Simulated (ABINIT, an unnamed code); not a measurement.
# Quasiparticle gap of TaAgO3 (Pm-3m) in ABINIT, part 3 of 3

Wanted: ground state, empty states, screening and self-energy for TaAgO3 (Pm-3m).

ABINIT 10.8.3.22 (patched build); PBEsol and many-body steps on it, plane waves. Known limits of the many-body steps: not at the basis limit; d shell near the gap, gap tends to lie low; no spin-orbit coupling; coarse k mesh.

So far. Step 4 (Empty states on the mesh, 2×2×2 mesh, 60 bands): On this mesh the gap is 1.588 eV. Step 5 (Screening, 2×2×2 mesh, 56 bands, screening to 98 eV): Local fields lower ε∞ by 4 %. On a Γ-centred mesh this coarse the value itself is usually too large, while a short band sum pulls it down.

## Step 6: Self-energy, 2×2×2 mesh, 56 bands, screening to 98 eV

The self-energy is evaluated for the states that the input lists, and the levels follow from it, in one-shot runs by the linearised quasiparticle equation.

This step: G0W0 on PBEsol, plane waves, norm-conserving pseudopotentials.

Input file run.abi:

```
acell 3*1.0 Angstrom
rprim 
  3.999370000000 0.000000000000 0.000000000000
  0.000000000000 3.999370000000 0.000000000000
  0.000000000000 0.000000000000 3.999370000000
ntypat 3
znucl 73 47 8
natom 5
typat 1 2 3 3 3
xred 
  0.000000000000 0.000000000000 0.000000000000
  0.500000000000 0.500000000000 0.500000000000
  0.000000000000 0.000000000000 0.500000000000
  0.000000000000 0.500000000000 0.000000000000
  0.500000000000 0.000000000000 0.000000000000
pp_dirpath "pseudos"
pseudos "Ta.upf, Ag.upf, O.upf"
ecut 37
ngkpt 2 2 2
nshiftk 1
shiftk 0 0 0
kptopt 1
chksymbreak 0
istwfk *1
occopt 1
irdwfk 1
optdriver 4
nband 56
gwcalctyp 0
ecutsigx 37
symsigma 1
nkptgw 3
kptgw 
  0.5000000000 0.5000000000 0.0000000000
  0.0000000000 0.0000000000 0.0000000000
  0.5000000000 0.0000000000 0.0000000000
bdgw 
  23 27
  23 29
  24 28
ecuteps 3.6
irdscr 1
ppmodel 1
indata_prefix "in"
outdata_prefix "out"
tmpdata_prefix "tmp"
```

Run with:

```console
$ abinit run.abi > log
```

Numbers of over 12 decimals in the logs are rounded to 6 here.

Output:

```text
.Version 10.8.3.22 of ABINIT. v10.8.2 released Aug 2026.

 Symmetries : space group Pm -3 m (#221); Bravais cP (primitive cubic)
[... echo of the input left out ...]
== DATASET  1 ==================================================================
-   mpi_nproc: 1, omp_nthreads: -1 (-1 if OMP is not activated)

--- !DatasetInfo
iteration_state: {dtset: 1, }
dimensions: {natom: 5, nkpt: 4, mband: 56, nsppol: 1, nspinor: 1, nspden: 1, mpw: 4697, }
cutoff_energies: {ecut:  37.0, pawecutdg:  -1.0, }
electrons: {nelect:   5.00000000E+01, charge:   0.00000000E+00, occopt:   1.00000000E+00, tsmear:   1.00000000E-02, }

 SIGMA: Calculation of the GW corrections

 Based on a program developped by R.W. Godby, V. Olevano, G. Onida, and L. Reining.
 Incorporated in ABINIT by V. Olevano, G.-M. Rignanese, and M. Torrent.
.Using double precision arithmetic ; gwpc =  8

[... cell and pseudopotentials left out ...]
--------------------------------------------------------------------------------

 ==== K-mesh for the wavefunctions ====
 Number of points in the irreducible wedge :     4
[... list of points left out ...]
 Together with 48 symmetry operations and time-reversal symmetry
 yields     8 points in the full Brillouin Zone.

 ==== Q-mesh for screening function ====
 Number of points in the irreducible wedge :     4
[... list of points left out ...]
 Together with 48 symmetry operations and time-reversal symmetry
 yields     8 points in the full Brillouin Zone.

 vcoul_init : cutoff-mode = AUXILIARY_FUNCTION
 q-points for optical limit:   1
     1)      0.000010    0.000020    0.000030
 setmesh: FFT mesh size selected  =    45x   45x   45
          total number of points  =        91125

 Number of electrons calculated from density =   50.0000; Expected =   50.0000
 average of density, n =  0.115824
 r_s =    1.2726
 omega_plasma =   32.8288 [eV]

 === KS Band Gaps ===
  >>>> For spin  1
   Minimum direct gap =   2.1713 [eV], located at k-point      :   0.5000  0.0000  0.0000
   Fundamental gap    =   1.5877 [eV], Top of valence bands at :   0.5000  0.5000  0.0000
                                       Bottom of conduction at :   0.0000  0.0000  0.0000
 SIGMA fundamental parameters:
 PLASMON POLE MODEL  1
 number of plane-waves for SigmaX                 4697
 number of plane-waves for SigmaC and W            147
 number of plane-waves for wavefunctions          4697
 number of bands                                    56
 number of independent spin polarizations            1
 number of spinorial components                      1
 number of k-points in IBZ                           4
 number of q-points in IBZ                           4
 number of symmetry operations                      48
 number of k-points in BZ                            8
 number of q-points in BZ                            8
 number of frequencies for dSigma/dE                 9
 frequency step for dSigma/dE [eV]                0.25
 number of omega for Sigma on real axis              0
 max omega for Sigma on real axis  [eV]           0.00
 zcut for avoiding poles [eV]                     0.10

 EPSILON^-1 parameters (SCR file):
 dimension of the eps^-1 matrix on file            147
 dimension of the eps^-1 matrix used               147
 number of plane-waves for wavefunctions          4697
 number of bands                                    56
 number of q-points in IBZ                           4
 number of frequencies                               2
 number of real frequencies                          1
 number of imag frequencies                          1

 matrix elements of self-energy operator (all in [eV])

 Perturbative Calculation

--- !SelfEnergy_ee
iteration_state: {dtset: 1, }
kpoint     : [   0.500,    0.500,    0.000, ]
spin       : 1
KS_gap     :    4.691
QP_gap     :    6.356
Delta_QP_KS:    1.665
data: !SigmaeeData |
     Band     E0 <VxcDFT>   SigX SigC(E0)      Z dSigC/dE  Sig(E)    E-E0       E
       23   5.502 -23.721 -29.563   5.578   0.794  -0.260 -23.930  -0.209   5.292
       24   5.502 -23.721 -29.563   5.578   0.794  -0.260 -23.930  -0.209   5.292
       25   6.058 -21.399 -26.342   5.425   0.774  -0.292 -21.026   0.373   6.431
       26  10.749 -17.780 -11.510  -3.720   0.799  -0.252 -15.743   2.038  12.787
       27  10.749 -17.780 -11.510  -3.720   0.799  -0.252 -15.743   2.038  12.787

--- !SelfEnergy_ee
iteration_state: {dtset: 1, }
kpoint     : [   0.000,    0.000,    0.000, ]
spin       : 1
KS_gap     :    2.709
QP_gap     :    3.463
Delta_QP_KS:    0.755
data: !SigmaeeData |
     Band     E0 <VxcDFT>   SigX SigC(E0)      Z dSigC/dE  Sig(E)    E-E0       E
       23   4.936 -20.181 -25.375   5.681   0.773  -0.294 -19.804   0.376   5.313
       24   4.936 -20.181 -25.375   5.681   0.773  -0.294 -19.804   0.376   5.313
       25   4.936 -20.181 -25.375   5.681   0.773  -0.294 -19.804   0.376   5.313
       26   7.645 -11.924  -6.856  -3.711   0.834  -0.199 -10.793   1.131   8.776
       27   8.214 -15.753  -9.914  -3.717   0.824  -0.214 -14.006   1.747   9.961
       28   8.214 -15.753  -9.914  -3.717   0.824  -0.214 -14.006   1.747   9.961
       29   8.214 -15.753  -9.914  -3.717   0.824  -0.214 -14.006   1.747   9.961

--- !SelfEnergy_ee
iteration_state: {dtset: 1, }
kpoint     : [   0.500,    0.000,    0.000, ]
spin       : 1
KS_gap     :    2.171
QP_gap     :    3.950
Delta_QP_KS:    1.779
data: !SigmaeeData |
     Band     E0 <VxcDFT>   SigX SigC(E0)      Z dSigC/dE  Sig(E)    E-E0       E
       24   5.887 -22.998 -28.577   5.609   0.785  -0.274 -22.975   0.023   5.909
       25   5.887 -22.998 -28.577   5.609   0.785  -0.274 -22.975   0.023   5.909
       26   8.058 -14.934  -8.814  -3.936   0.825  -0.212 -13.132   1.802   9.860
       27  10.688 -17.776 -11.640  -3.620   0.799  -0.252 -15.766   2.010  12.698
       28  10.688 -17.776 -11.640  -3.620   0.799  -0.252 -15.766   2.010  12.698

== END DATASET(S) ==============================================================
================================================================================

 -outvars: echo values of variables after computation  --------
           etotal      0.0000000000E+00
            nband          56
             nkpt           4
          spgroup         221
 [... the other variables as echoed above ...]

 Calculation completed.
```

This step gave:

- G0W0 gap on the points computed: 2.345 eV
- starting gap on the mesh: 1.588 eV
- k of the valence top: 0.5, 0.5, 0
- k of the conduction bottom: 0, 0, 0
- Z at the valence top: 0.774
- Z at the conduction bottom: 0.834
- least direct G0W0 gap on the computed points: 3.463 eV

The gap on the mesh goes from 1.59 eV to 2.34 eV, a correction of +0.76 eV.

Limits: finite bands, cutoff and mesh; d shell near the gap, gap tends to lie low; no spin-orbit coupling; coarse k mesh. v1 is the top filled band, c1 the lowest empty one. The levels before and after the correction (eV, zero at the valence-band top of each column):

```
           conduction bottom  valence top
Kohn-Sham               1.59         0.00
     G0W0               2.35         0.00
```

|  | level | energy (eV) |
| --- | --- | --- |
| Kohn-Sham | (0.5 0.5 0) v3-v2 | -0.556 |
| Kohn-Sham | (0.5 0.5 0) v1 | 0.000 |
| Kohn-Sham | (0.5 0.5 0) c1-c2 | 4.692 |
| Kohn-Sham | Γ v3-v1 | -1.121 |
| Kohn-Sham | Γ c1 | 1.588 |
| Kohn-Sham | Γ c2-c4 | 2.157 |
| G0W0 | (0.5 0.5 0) v3-v2 | -1.139 |
| G0W0 | (0.5 0.5 0) v1 | 0.000 |
| G0W0 | (0.5 0.5 0) c1-c2 | 6.356 |
| G0W0 | Γ v3-v1 | -1.118 |
| G0W0 | Γ c1 | 2.345 |
| G0W0 | Γ c2-c4 | 3.530 |

## Step 8: What came out

```
PBEsol gap           : 1.59 eV, indirect
G0W0 gap on the mesh : 2.34 eV
GW settings          : 2×2×2 mesh, 56 bands, screening to 98 eV, Godby-Needs plasmon pole
known limits         : not at the basis limit; d shell near the gap, gap tends to lie low; no spin-orbit coupling; coarse k mesh
```

G0W0 moves the gap on the mesh from 1.59 eV to 2.34 eV (+0.76 eV), with Z of 0.77 and 0.83 at the edges. Local fields lower the RPA ε∞ on this mesh from 12.13 to 11.71; a Γ-centred mesh this coarse tends to raise both, most where the direct gap is narrow, while a short band sum lowers them. Only 3 of the mesh's irreducible points were corrected, so a valley elsewhere could overtake. Bands and cutoff are finite, so the gap is not at the basis limit. The miss can reach some tenths of an eV and take either sign; the mesh is an error of its own. In the G0W0 run levels were corrected at 3 k points alone, so a gap called «on the mesh» is the least over those, and an edge elsewhere would be missed. The 2×2×2 mesh is coarse for this cell, which bears on the long-range parts of exchange and screening. This is the ideal cubic cell; many perovskites, halides above all, are cubic only on average, and local tilts or off-centring can widen the gap. A d shell, filled or nearly so, lies near the gap. One-shot GW converges very slowly in bands there, not always from below, and on a semilocal start the gap tends to come out low; starts rich in exact exchange can overshoot instead. The many-body steps are scalar-relativistic: spin-orbit coupling is not in them.

[Paths, hosts, dates, memory and timing lines, banners, echoed tables and standing remarks are left out of the program output.]

[Logs are printed without paths, hosts, clocks, repeated set-up lines and the standing remarks that a program may print on its own settings, such as how far it seeks lower states.]

[Runs of the session that timed out or met a known fault of the program may be left out.]

[Hosts, paths, dates, database ids (printed as entryN), source tags and the programs' standing remarks are cut or masked in the printed files.]

[G0W0 gaps are taken among the corrected bands and points alone; a level outside them can change the order at an edge.]

[Where the unnamed code stands beside ABINIT at settings called matched, ABINIT's density can come from a denser mesh and the files from another edition; pairs whose starting gaps differed by over 0.03 eV were left out, so agreement reads better than it is.]
